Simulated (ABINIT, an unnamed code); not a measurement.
# PtSe2 (P-3m1): one GW calculation in two programs, part 3 of 3

Wanted: a cross-check of GW on PtSe2 (P-3m1) between programs and kinds of potentials.

ABINIT 10.8.3 and the unnamed code; PBE and many-body steps on it, plane waves. Known limits of the many-body steps: not at the basis limit; no spin polarisation; d states lean on the start; no spin-orbit coupling; coarse k mesh.

So far. Step 6 (ABINIT, norm-conserving, contour deformation): Against G0W0 in ABINIT (3×3×2 mesh, 215 bands, screening to 176.9 eV, Godby-Needs plasmon pole), the gap moves by −0.102 eV. Step 7 (unnamed code, norm-conserving, Godby-Needs plasmon pole): Against G0W0 in ABINIT (3×3×2 mesh, 215 bands, screening to 176.9 eV, Godby-Needs plasmon pole), the gap moves by +0.067 eV.

**8. The unnamed code, PAW, contour deformation**

This step: G0W0 on PBE, plane waves, PAW.

Contents of input.yaml:

```yaml
crystal:
  lattice:
    - [3.717306548, 0.0, 0.0]
    - [-1.858653274, 3.2192819042, 0.0]
    - [0.0, 0.0, 5.82007402]
  atoms:
    - { symbol: Pt, position: [0.0, 0.0, 0.0] }
    - { symbol: Se, position: [0.6666666667, 0.3333333333, 0.77461184] }
    - { symbol: Se, position: [0.3333333333, 0.6666666667, 0.22538816] }
kpoints:
  mp_grid: { grid: [3, 3, 2] }
hamiltonian:
  xc: pbe
scf:
  occupations: { method: fixed }
gw:
  n_empty_bands: 182
  ecut_chi: 176.87
  qp_bands: [v2, c2]
  qp_kpoints:
    - [0.0, 0.0, 0.0]
    - [0.3333333333333, 0.3333333333333, 0.0]
    - [0.3333333333333, 0.0, 0.5]
  screening: { model: contour_deformation }
```

Started as:

```bash
dft run input.yaml --threads 8 --pin off --max-ram 14745MiB --backend cpu --events-out ev --progress --plain --runs-dir out
```

Numbers of over 12 decimals in the logs are rounded to 6 here.

The program printed:

```text
[...]
Crystal: 3 atoms, lattice volume = 69.649 Å³
Basis set: ecut = 420 eV, 1387 PW (Γ)
Bands: 30, of which v1, the nominal top of the filled ones, is band 25 counted from 1 (24 counted from 0)
Symmetry: 12 space group operations
[...]
k-points: 6 of 18
[...]
SCF iter   1: F=—  HF=-23462.445722 eV  |F-HF|=—  |Δ(HF+E_count)|=         —  Δρ=2.53e-3  dr2=5.40e-3  ethr=1.77e-3  ⟨swp⟩=4.0  Hψ=580  notcnv=0  defer=17
[...]
SCF iter   7: F=-23462.446504 eV  HF=-23462.446504 eV  |F-HF|=3.61e-8  |Δ(HF+E_count)|=   6.98e-7  Δρ=8.85e-6  dr2=4.83e-8  ethr=2.00e-10  ⟨swp⟩=7.0  Hψ=721  notcnv=0
SCF 1 converged in 7 iterations: F = -23462.446504 eV  dr2 = 4.83e-8
[...]
NSCF: frozen V_eff on 6 k-points
G₀W₀ screening: q 1/6
[... further progress lines ...]
[...]
SCF converged after 7 iterations
Free energy (F): -23462.446504 eV
[...]
Internal energy: -23462.446504 eV  (E = F + TS)
E sigma→0 (E₀):  -23462.446504 eV
Fermi energy:    10.467383 eV
[...]
--- Band table (eV; the first three rows and the last of 6) ---
  k-point 0: bands = [... 21 lower, 8.4201, 9.9705, 9.9705, 10.4674, 12.7723, 12.7723, 14.7372, 15.2269, ... 1 higher]
  k-point 1: bands = [... 21 lower, 8.3589, 9.0040, 9.8476, 9.8476, 13.0332, 13.0332, 15.5903, 16.6186, ... 1 higher]
  k-point 2: bands = [... 21 lower, 7.5596, 8.5219, 8.9938, 9.1233, 11.9361, 12.7266, 15.3019, 17.0279, ... 1 higher]
  k-point 5: bands = [... 21 lower, 7.3861, 7.4131, 8.7463, 8.7463, 12.2878, 12.2878, 16.9042, 17.5890, ... 1 higher]
--- G₀W₀: contour deformation, 8 samples at zero and on the imaginary axis and 1 off it, 18 q-points, 182 empty bands' worth ---
[...]
0    24      9.9705   -18.0773     1.4557   -16.1493  0.7444     9.4935     9.4983  root
     0    25     10.4674   -17.0345     0.9327   -15.6951  0.7391    10.0581    10.0606  root
     0    26     12.7723   -16.7411    -3.2125   -20.2737  0.7295    13.0952    13.0924  root
     0    27     12.7723   -16.7411    -3.2125   -20.2737  0.7295    13.0952    13.0924  root
     3    24      9.1522   -21.5505     2.5312   -18.5875  0.7319     8.7152     8.7205  root
     3    25      9.5277   -20.1782     2.1463   -17.6211  0.7305     9.1124     9.1170  root
     3    26     11.6432   -16.6506    -3.1405   -20.0592  0.7389    11.9129    11.9113  root
     3    27     12.3403   -16.0011    -3.3343   -19.6361  0.7319    12.6431    12.6411  root
     4    24      9.1023   -24.8490     3.3126   -21.1813  0.7211     8.7430     8.7473  root
     4    25      9.1023   -24.8490     3.3126   -21.1813  0.7211     8.7430     8.7473  root
     4    26     11.2409   -16.0605    -3.1513   -19.4887  0.7442    11.5192    11.5178  root
     4    27     11.2409   -16.0605    -3.1513   -19.4887  0.7442    11.5192    11.5178  root
```

Run time: 7.8 s. Hardware: 8 threads of Arm Neoverse V2, shared host; peak memory 0.7 GiB; 49 s of CPU time.

Numbers from this step:

| Quantity | Value |
| --- | --- |
| G0W0 gap on the points computed | 1.457 eV |
| starting gap on the mesh | 0.7735 eV |
| Z at the valence top | 0.7391 |
| Z at the conduction bottom | 0.7442 |
| k of the valence top | 0, 0, 0 |
| k of the conduction bottom | 0.3333, 0.3333, 0 |
| gap by the linearised equation | 1.461 eV |

Against G0W0 in ABINIT (3×3×2 mesh, 215 bands, screening to 176.9 eV, contour deformation), the gap moves by +0.013 eV.

**9. The unnamed code, norm-conserving, contour deformation**

This step: G0W0 on PBE, plane waves, norm-conserving pseudopotentials.

input.yaml: that of step 8 with these lines changed.

```diff
@@ -13,2 +13,3 @@
   xc: pbe
+  pseudopotentials: { kind: nc, accuracy: stringent }
 scf:
@@ -24 +25,4 @@
   screening: { model: contour_deformation }
+  pair_densities: pseudo
+basis:
+  ecutwfc: 1306.15
```

The program printed:

```text
[...]
Crystal: 3 atoms, lattice volume = 69.649 Å³
Basis set: ecut = 1306.15 eV, 7415 PW (Γ)
Bands: 40, of which v1, the nominal top of the filled ones, is band 33 counted from 1 (32 counted from 0)
Symmetry: 12 space group operations
[...]
k-points: 6 of 18
[...]
3    34     12.5848   -13.7315    -3.1628   -17.1990  0.7388    12.8918    12.8896  root
     3    35     13.2772   -13.3321    -3.3573   -17.0415  0.7319    13.6322    13.6293  root
     4    32     10.0485   -21.6413     3.2565   -18.1055  0.7209     9.7665     9.7692  root
     4    33     10.0485   -21.6413     3.2565   -18.1055  0.7209     9.7665     9.7692  root
     4    34     12.1803   -13.1278    -3.1876   -16.6476  0.7440    12.5147    12.5126  root
     4    35     12.1803   -13.1278    -3.1876   -16.6476  0.7440    12.5147    12.5126  root
[key lines of the parts left out:]
SCF converged after 8 iterations
Free energy (F): -21964.027459 eV
Fermi energy:    11.409147 eV
```

Run time: 14 s. Hardware: 8 threads; peak memory 1.6 GiB; 1.7 min of CPU time.

This step gave:

* G0W0 gap on the points computed: 1.514 eV
* starting gap on the mesh: 0.7712 eV
* k of the valence top: 0, 0, 0
* k of the conduction bottom: 0.3333, 0.3333, 0
* gap by the linearised equation: 1.519 eV

Against G0W0 in ABINIT (3×3×2 mesh, 215 bands, screening to 176.9 eV, contour deformation), the gap moves by +0.070 eV.

**10. The runs together**

Times are wall times on the hardware named with each run, good to a factor of about two. A run's time includes the screening step that it read.

| run | mesh | bands | screening cutoff (eV) | DFT gap (eV) | gap on the mesh (eV) | direct (eV) | ε∞ used | time |
| --- | --- | --- | --- | --- | --- | --- | --- | --- |
| ABINIT, norm-conserving, Godby-Needs plasmon pole | 3×3×2 | 215 | 176.9 | 0.743 | 1.546 | 2.775 | 10.89 | - |
| ABINIT, norm-conserving, contour deformation | 3×3×2 | 215 | 176.9 | 0.743 | 1.444 | 2.725 | 10.89 | - |
| unnamed code, norm-conserving, Godby-Needs plasmon pole | 3×3×2 | 215 | 176.87 | 0.771 | 1.613 | - | 10.56 | 12 s |
| unnamed code, PAW, contour deformation | 3×3×2 | 207 | 176.87 | 0.773 | 1.457 | - | 10.54 | 7.8 s |
| unnamed code, norm-conserving, contour deformation | 3×3×2 | 215 | 176.87 | 0.771 | 1.514 | - | 10.56 | 14 s |

**11. Outcome**

```
ABINIT, norm-conserving, Godby-Needs plasmon pole : 1.546 eV
ABINIT, norm-conserving, contour deformation      : 1.444 eV
unnamed code, norm-conserving, Godby-Needs plasmon pole : 1.613 eV
unnamed code, PAW, contour deformation                  : 1.457 eV
unnamed code, norm-conserving, contour deformation      : 1.514 eV
known limits                                      : not at the basis limit; no spin polarisation; d states lean on the start; no spin-orbit coupling; coarse k mesh
```

**Reading.** The unnamed code, norm-conserving, Godby-Needs plasmon pole lies +0.067 eV from ABINIT, norm-conserving, Godby-Needs plasmon pole; the starts differ by +0.028 eV and the shifts by +0.038 eV. The unnamed code, PAW, contour deformation lies +0.013 eV from ABINIT, norm-conserving, contour deformation; the starts differ by +0.031 eV and the shifts by −0.017 eV. The unnamed code, norm-conserving, contour deformation lies +0.070 eV from ABINIT, norm-conserving, contour deformation; the starts differ by +0.028 eV and the shifts by +0.042 eV. The unnamed code solves the quasiparticle equation for its root while ABINIT linearises it; linearised, the unnamed code gives 1.519 eV, +0.075 eV from ABINIT. Rows with PAW differ in potentials and in the treatment of core-valence exchange; only pairs with norm-conserving files and the same frequency model test the programs themselves. The unnamed code builds its density on the GW mesh itself and its time holds the whole chain; ABINIT read a density from a denser mesh. Bands and cutoff are finite, so the gap is not at the basis limit. The miss can reach some tenths of an eV and take either sign; the mesh is an error of its own. In the G0W0 runs levels were corrected at 3 k points alone, so a gap called «on the mesh» is the least over those, and an edge elsewhere would be missed. A denser mesh or path gives a starting gap of 0.60 eV: the GW mesh misses a band edge, so its gaps are not the fundamental one. The 3×3×2 mesh is coarse for this cell (its supercell is 11 Å along the shortest edge). The RPA ε∞ on it, from the PBE start, is 6.23 and 12.72; such meshes misread the long-range screening, most where the gap is narrow. The runs have no spin polarisation. For a closed low-spin shell that is the natural state; where a d or f shell is open it is a constraint, and the gap is then not the crystal's own. With d states at the gap, one-shot GW leans hard on its start. The many-body steps are scalar-relativistic: spin-orbit coupling is not in them.

[Paths, hosts, dates, memory and timing lines, banners, echoed tables and standing remarks are left out of the program output.]

[Logs are printed without paths, hosts, clocks, repeated set-up lines and the standing remarks that a program may print on its own settings, such as how far it seeks lower states.]

[Runs of the session that timed out or met a known fault of the program may be left out.]

[Hosts, paths, dates, database ids (printed as entryN), source tags and the programs' standing remarks are cut or masked in the printed files.]

[G0W0 gaps are taken among the corrected bands and points alone; a level outside them can change the order at an edge.]

[Where the unnamed code stands beside ABINIT at settings called matched, ABINIT's density can come from a denser mesh and the files from another edition; pairs whose starting gaps differed by over 0.03 eV were left out, so agreement reads better than it is.]
